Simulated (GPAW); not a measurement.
**Cost against accuracy in the optics of ZnSe (Stilleite)**

Aim: to see which settings the spectrum of ZnSe (Stilleite) depends on, and what each costs.

Calculated with GPAW 26.7.0; DFT, PBE, plane-wave PAW (GPAW data sets), scalar-relativistic, RPA, optical limit.

## Step 1: The structure

The structure is cubic, space group F-43m (No. 216). Conventional cell: a = 5.668 Å, b = 5.668 Å, c = 5.668 Å, α = 90.00°, β = 90.00°, γ = 90.00°. Nearest to Se lie 4 Zn at 2.45 Å. Nearest to Zn lie 4 Se at 2.45 Å. Farther neighbours and most contacts between anions are not listed.

Structure file:

```xyz
2
Lattice="0.0000 2.8338 2.8338 2.8338 0.0000 2.8338 2.8338 2.8338 0.0000" Properties=species:S:1:pos:R:3 pbc="T T T"
Se    4.2507    4.2507    4.2507
Zn    0.0000    0.0000    0.0000
```

## Step 2: Bands for the response

At the fixed density, many empty bands are solved on the mesh of the response, since the spectrum sums over them.

This step: DFT, PBE, plane-wave PAW (GPAW data sets), scalar-relativistic, bands at fixed density (GPAW 26.7.0).

The input, nscf.py:

```python
from ase.dft.bandgap import bandgap
from gpaw import GPAW, FermiDirac

calc = GPAW('gs.gpw').fixed_density(kpts={'size': (13, 13, 13), 'gamma': True}, nbands=42, convergence={'bands': 36},
                                    occupations=FermiDirac(0.001), txt='nscf.txt')
print('gap (eV)', bandgap(calc, output=None)[0])
print('direct gap (eV)', bandgap(calc, direct=True, output=None)[0])
print('top band over the Fermi level (eV)', min(calc.get_eigenvalues(kpt=k)[35] for k in range(len(calc.get_ibz_k_points()))) - calc.get_fermi_level())
calc.write('full.gpw', mode='all')
```

Run with:

```sh
OMP_NUM_THREADS=1 python nscf.py
```

Numbers of over 12 decimals in the logs are rounded to 6 here.

The log of the run:

```text
Diagonalizing LCAO Hamiltonian
Converting LCAO to pw mode
convergence criteria:
- Maximum integral of absolute [eigenst]ate change: 4e-08 eV^2 / valence electron
maximum number of iterations: 150

SCF iterations
|iter     |      energy | eigst |  dens |
|iter:   1||             | +3.79 |       |
|iter:   2||             | +2.69 |       |
|iter:   3||             | +2.02 |       |
[...]
|iter:  25||             | -6.91 |       |
|iter:  26||             | -7.19 |       |
|iter:  27||             | -7.47c|       |
SCF steps: 27
  __  _  _
 | _ |_)|_||  |
 |__||  | ||/\| - 26.7.0

Versions:
  Python: 3.12.14
  ASE:    3.29.0
  Numpy:  2.5.5
  Scipy:  1.18.1
  Libxc:  7.0.0

Input parameters:
  mode=PW(ecut=550.0),
  convergence={'bands': 36},
  gpts=array([24, 24, 24]),
  kpts=MonkhorstPack(size=(13, 13, 13), gamma=True),
  maxiter=150,
  nbands=42,
  occupations=Occupations(name='fermi-dirac', width=0.001, fixmagmom=False),
  parallel={},
  xc=XC(name='PBE')

--- standard output ---
gap (eV) 1.297815
direct gap (eV) 1.297815
top band over the Fermi level (eV) 33.928757
```

Elapsed: 3.9 min, on 1 thread of Arm Neoverse V1, shared host; peak memory 0.25 GiB.

This step gave:

```
gap on the k-mesh      : 1.298 eV
direct gap on the mesh : 1.298 eV
```

## Step 3: Dielectric function, RPA

Transitions between filled and empty bands, summed over the zone, give the optical response, so mesh, band count and broadening shape it.

The induced potential is part of this response.

This step: DFT, PBE, plane-wave PAW (GPAW data sets), scalar-relativistic, RPA, optical limit (GPAW 26.7.0).

The input, df.py:

```python
from gpaw.response.df import DielectricFunction

df = DielectricFunction('full.gpw', frequencies={'type': 'nonlinear', 'domega0': 0.03, 'omega2': 8},
                        ecut=70,
                        eta=0.12,
                        nbands=36,
                        txt='df.txt')
for direction in ['x']:
    df.get_dielectric_function(xc='RPA', direction=direction, filename=f'df_{direction}.csv')
```

Run with:

```sh
OMP_NUM_THREADS=1 python df.py
```

The log of the run:

```text
Using integrator: PointIntegrator
NonLinearFrequencyDescriptor(from 0.000 to 53.489 eV, 474 points)
Nonperiodic BCs:  [False False False]
Using integrator: PointIntegrator
NonLinearFrequencyDescriptor(from 0.000 to 53.489 eV, 474 points)
Nonperiodic BCs:  [False False False]

Calculating chi0 body with:
    Ground state adapter containing:
    Number of spins: 1
    Number of kpoints: 2197
    Number of irreducible kpoints: 84
    Number of completely occupied states: 9
    Number of partially occupied states: 9

    Linear response parametrization:
    q_c: [0.0, 0.0, 0.0]
[...]
Calculating chi0 optical extensions with:
    Ground state adapter containing:
    Number of spins: 1
    Number of kpoints: 2197
    Number of irreducible kpoints: 84
    Number of completely occupied states: 9
    Number of partially occupied states: 9

    Linear response parametrization:
    Number of frequency points: 474
    Planewave cutoff: 70.0
    Number of bands: 36
    Number of planewaves: 59
    Broadening (eta): 0.12
Integrating chi0 head and wings.

Symmetries of q_c:
    Direct symmetries (Uq -> q): 24
    Indirect symmetries (TUq -> q): 24
In total 48 allowed symmetries.

84 groups of equivalent kpoints. 96.176604% reduction.

Integral kind: spectral function wings
```

Run time: 17 s. Hardware: 1 thread; peak memory 0.3 GiB.

Numbers from this step:

- electronic dielectric constant ε∞, mean over x, y and z (by symmetry where fewer were run): 6.822

The Im ε, E ∥ x has structure finer than the step of the table below, so its rows give means over 0.5 eV, whole bins alone (the curve runs from 0 to 14.0 eV). Peaks (eV: height): 3.89: 7.13, 5.37: 13.6, 5.82: 12.0, 7.10: 6.78.

Sum at mesh points, not converged in k; values under the direct gap are tails of Lorentzian lines. Im ε, E ∥ x against photon energy; means over each step:

```tsv
photon energy (eV)	Im ε, E ∥ x
0.5	0.0580
1.0	0.302
1.5	0.700
2.0	1.55
2.5	1.82
3.0	3.17
3.5	5.40
4.0	6.45
4.5	5.68
5.0	6.66
5.5	11.4
6.0	8.65
6.5	4.68
7.0	6.29
7.5	5.41
8.0	4.59
8.5	3.51
9.0	3.10
9.5	2.21
10.0	2.07
10.5	2.00
11.0	1.67
11.5	1.36
12.0	1.37
12.5	1.16
13.0	0.988
13.5	0.834
```

## Step 4: Scissors of 0.25 eV

The gap is opened by hand; the transitions move up and the static response falls.

Changes to df.py since step 3:

```diff
@@ -6,2 +6,3 @@
                         nbands=36,
+                        eshift=0.25,
                         txt='df.txt')
```

Run with:

```sh
OMP_NUM_THREADS=1 python df.py
```

The log of the run:

```text
Using integrator: PointIntegrator
NonLinearFrequencyDescriptor(from 0.000 to 53.489 eV, 474 points)
Nonperiodic BCs:  [False False False]
Using integrator: PointIntegrator
NonLinearFrequencyDescriptor(from 0.000 to 53.489 eV, 474 points)
Nonperiodic BCs:  [False False False]

Calculating chi0 body with:
    Ground state adapter containing:
    Number of spins: 1
    Number of kpoints: 2197
    Number of irreducible kpoints: 84
    Number of completely occupied states: 9
    Number of partially occupied states: 9

    Linear response parametrization:
    q_c: [0.0, 0.0, 0.0]
[...]
Calculating chi0 optical extensions with:
    Ground state adapter containing:
    Number of spins: 1
    Number of kpoints: 2197
    Number of irreducible kpoints: 84
    Number of completely occupied states: 9
    Number of partially occupied states: 9

    Linear response parametrization:
    Number of frequency points: 474
    Planewave cutoff: 70.0
    Number of bands: 36
    Number of planewaves: 59
    Broadening (eta): 0.12
Integrating chi0 head and wings.

Symmetries of q_c:
    Direct symmetries (Uq -> q): 24
    Indirect symmetries (TUq -> q): 24
In total 48 allowed symmetries.

84 groups of equivalent kpoints. 96.176604% reduction.

Integral kind: spectral function wings
```

The job ended after 17 s (1 thread; peak memory 0.3 GiB).

Numbers from this step:

* electronic dielectric constant ε∞, mean over x, y and z (by symmetry where fewer were run): 6.523
* main peak of Im epsilon, first axis: 5.616 eV

The Im ε has structure finer than the step of the table below, so its rows give means over 0.5 eV, whole bins alone (the curve runs from 0 to 14.0 eV). Peaks (eV: height): base run 3.89: 7.13, 5.37: 13.6, 5.82: 12.0, 7.10: 6.78; scissors of 0.25 eV 4.16: 7.12, 5.61: 13.6, 6.07: 11.9, 7.32: 6.80.

The runs together. The Im ε by photon energy; means over each step:

```tsv
photon energy (eV)	base run	scissors of 0.25 eV
0.5	0.0580	0.0410
1.0	0.302	0.123
1.5	0.700	0.624
2.0	1.55	1.16
2.5	1.82	1.53
3.0	3.17	2.35
3.5	5.40	4.20
4.0	6.45	6.49
4.5	5.68	5.85
5.0	6.66	5.58
5.5	11.4	10.2
6.0	8.65	10.5
6.5	4.68	5.78
7.0	6.29	5.24
7.5	5.41	6.23
8.0	4.59	4.82
8.5	3.51	4.15
9.0	3.10	3.34
9.5	2.21	2.60
10.0	2.07	2.08
10.5	2.00	2.08
11.0	1.67	1.88
11.5	1.36	1.45
12.0	1.37	1.40
12.5	1.16	1.26
13.0	0.988	1.09
13.5	0.834	0.921
```

ε∞ goes from 6.82 to 6.52, at about the same cost with the bands' step included (this step alone took 17 s, against 17 s).

## Step 5: Scissors of 0.5 eV

A scissors shift moves all empty bands up rigidly, as a cheap stand-in for the quasiparticle correction.

Changes to df.py since step 4:

```diff
@@ -6,3 +6,3 @@
                         nbands=36,
-                        eshift=0.25,
+                        eshift=0.5,
                         txt='df.txt')
```

Run with:

```sh
OMP_NUM_THREADS=1 python df.py
```

The log of the run:

```text
Using integrator: PointIntegrator
NonLinearFrequencyDescriptor(from 0.000 to 53.489 eV, 474 points)
Nonperiodic BCs:  [False False False]
Using integrator: PointIntegrator
NonLinearFrequencyDescriptor(from 0.000 to 53.489 eV, 474 points)
Nonperiodic BCs:  [False False False]

Calculating chi0 body with:
    Ground state adapter containing:
    Number of spins: 1
    Number of kpoints: 2197
    Number of irreducible kpoints: 84
    Number of completely occupied states: 9
    Number of partially occupied states: 9

    Linear response parametrization:
    q_c: [0.0, 0.0, 0.0]
[...]
Calculating chi0 optical extensions with:
    Ground state adapter containing:
    Number of spins: 1
    Number of kpoints: 2197
    Number of irreducible kpoints: 84
    Number of completely occupied states: 9
    Number of partially occupied states: 9

    Linear response parametrization:
    Number of frequency points: 474
    Planewave cutoff: 70.0
    Number of bands: 36
    Number of planewaves: 59
    Broadening (eta): 0.12
Integrating chi0 head and wings.

Symmetries of q_c:
    Direct symmetries (Uq -> q): 24
    Indirect symmetries (TUq -> q): 24
In total 48 allowed symmetries.

84 groups of equivalent kpoints. 96.176604% reduction.

Integral kind: spectral function wings
```

The job ended after 17 s (1 thread; peak memory 0.3 GiB).

Read-outs, printed or worked out from the files:

* electronic dielectric constant ε∞, mean over x, y and z (by symmetry where fewer were run): 6.262
* main peak of Im epsilon, first axis: 5.866 eV

The Im ε has structure finer than the step of the table below, so its rows give means over 0.25 eV, whole bins alone (the curve runs from 0 to 14.0 eV). Peaks (eV: height): base run 3.893: 7.13, 5.367: 13.6, 5.816: 12.0, 7.097: 6.78; scissors of 0.5 eV 4.380: 7.15, 5.867: 13.6, 6.282: 12.0, 7.612: 6.78.

The runs together. Im ε against photon energy; means over each step:

```tsv
photon energy (eV)	base run	scissors of 0.5 eV
0.25	0.0254	0.0148
0.50	0.0561	0.0309
0.75	0.104	0.0502
1.00	0.237	0.0766
1.25	0.768	0.122
1.50	0.573	0.250
1.75	1.09	0.785
2.00	1.64	0.584
2.25	1.48	1.11
2.50	1.76	1.65
2.75	2.32	1.49
3.00	3.33	1.77
3.25	3.86	2.32
3.50	5.66	3.34
3.75	6.51	3.88
4.00	6.67	5.67
4.25	5.54	6.52
4.50	5.82	6.69
4.75	5.67	5.56
5.00	5.79	5.83
5.25	11.0	5.69
5.50	11.2	5.83
5.75	11.2	11.0
6.00	8.56	11.2
6.25	5.45	11.2
6.50	4.52	8.58
6.75	5.09	5.50
7.00	6.53	4.54
7.25	6.33	5.11
7.50	5.36	6.54
7.75	4.66	6.36
8.00	4.76	5.39
8.25	4.10	4.68
8.50	3.41	4.78
8.75	3.37	4.12
9.00	3.17	3.44
9.25	2.49	3.38
9.50	2.25	3.20
9.75	2.03	2.50
10.00	2.08	2.26
10.25	2.05	2.05
10.50	2.04	2.10
10.75	1.86	2.07
11.00	1.68	2.05
11.25	1.44	1.87
11.50	1.29	1.69
11.75	1.47	1.45
12.00	1.33	1.30
12.25	1.28	1.48
12.50	1.14	1.35
12.75	1.09	1.29
13.00	0.985	1.15
13.25	0.921	1.10
13.50	0.831	0.993
13.75	0.761	0.929
```

ε∞ goes from 6.82 to 6.26, at about the same cost with the bands' step included (this step alone took 17 s, against 17 s).

## Step 6: Scissors of 0.75 eV

Changes to df.py since step 5:

```diff
@@ -6,3 +6,3 @@
                         nbands=36,
-                        eshift=0.5,
+                        eshift=0.75,
                         txt='df.txt')
```

Run with:

```sh
OMP_NUM_THREADS=1 python df.py
```

The log of the run:

```text
Using integrator: PointIntegrator
NonLinearFrequencyDescriptor(from 0.000 to 53.489 eV, 474 points)
Nonperiodic BCs:  [False False False]
Using integrator: PointIntegrator
NonLinearFrequencyDescriptor(from 0.000 to 53.489 eV, 474 points)
Nonperiodic BCs:  [False False False]

Calculating chi0 body with:
    Ground state adapter containing:
    Number of spins: 1
    Number of kpoints: 2197
    Number of irreducible kpoints: 84
    Number of completely occupied states: 9
    Number of partially occupied states: 9

    Linear response parametrization:
    q_c: [0.0, 0.0, 0.0]
[...]
Calculating chi0 optical extensions with:
    Ground state adapter containing:
    Number of spins: 1
    Number of kpoints: 2197
    Number of irreducible kpoints: 84
    Number of completely occupied states: 9
    Number of partially occupied states: 9

    Linear response parametrization:
    Number of frequency points: 474
    Planewave cutoff: 70.0
    Number of bands: 36
    Number of planewaves: 59
    Broadening (eta): 0.12
Integrating chi0 head and wings.

Symmetries of q_c:
    Direct symmetries (Uq -> q): 24
    Indirect symmetries (TUq -> q): 24
In total 48 allowed symmetries.

84 groups of equivalent kpoints. 96.176604% reduction.

Integral kind: spectral function wings
```

The job ended after 17 s (1 thread; peak memory 0.3 GiB).

Numbers from this step:

| Item | Value |
| --- | --- |
| electronic dielectric constant ε∞, mean over x, y and z (by symmetry where fewer were run) | 6.030 |
| main peak of Im epsilon, first axis | 6.118 eV |

The Im ε has structure finer than the step of the table below, so its rows give means over 0.5 eV, whole bins alone (the curve runs from 0 to 14.0 eV). Peaks (eV: height): base run 3.89: 7.13, 5.37: 13.6, 5.82: 12.0, 7.10: 6.78; scissors of 0.75 eV 4.65: 7.14, 6.12: 13.7, 6.55: 12.1, 7.85: 6.82.

The runs together. Im ε against photon energy; means over each step:

```tsv
photon energy (eV)	base run	scissors of 0.75 eV
0.5	0.0580	0.0250
1.0	0.302	0.0583
1.5	0.700	0.136
2.0	1.55	0.634
2.5	1.82	1.17
3.0	3.17	1.53
3.5	5.40	2.36
4.0	6.45	4.20
4.5	5.68	6.51
5.0	6.66	5.86
5.5	11.4	5.59
6.0	8.65	10.2
6.5	4.68	10.5
7.0	6.29	5.81
7.5	5.41	5.25
8.0	4.59	6.25
8.5	3.51	4.84
9.0	3.10	4.17
9.5	2.21	3.36
10.0	2.07	2.62
10.5	2.00	2.10
11.0	1.67	2.10
11.5	1.36	1.89
12.0	1.37	1.46
12.5	1.16	1.42
13.0	0.988	1.27
13.5	0.834	1.09
```

ε∞ goes from 6.82 to 6.03, at about the same cost with the bands' step included (this step alone took 17 s, against 17 s).

(Part 1 of 2 ends here.)

[Machine, clock and banner lines and Python warnings are left out of the logs.]

[Logs are printed without paths, hosts, clocks, repeated set-up lines and the standing remarks that a program may print on its own settings, such as how far it seeks lower states.]

[Hosts, paths, dates, database ids (printed as entryN), source tags and the programs' standing remarks are cut or masked in the printed files.]
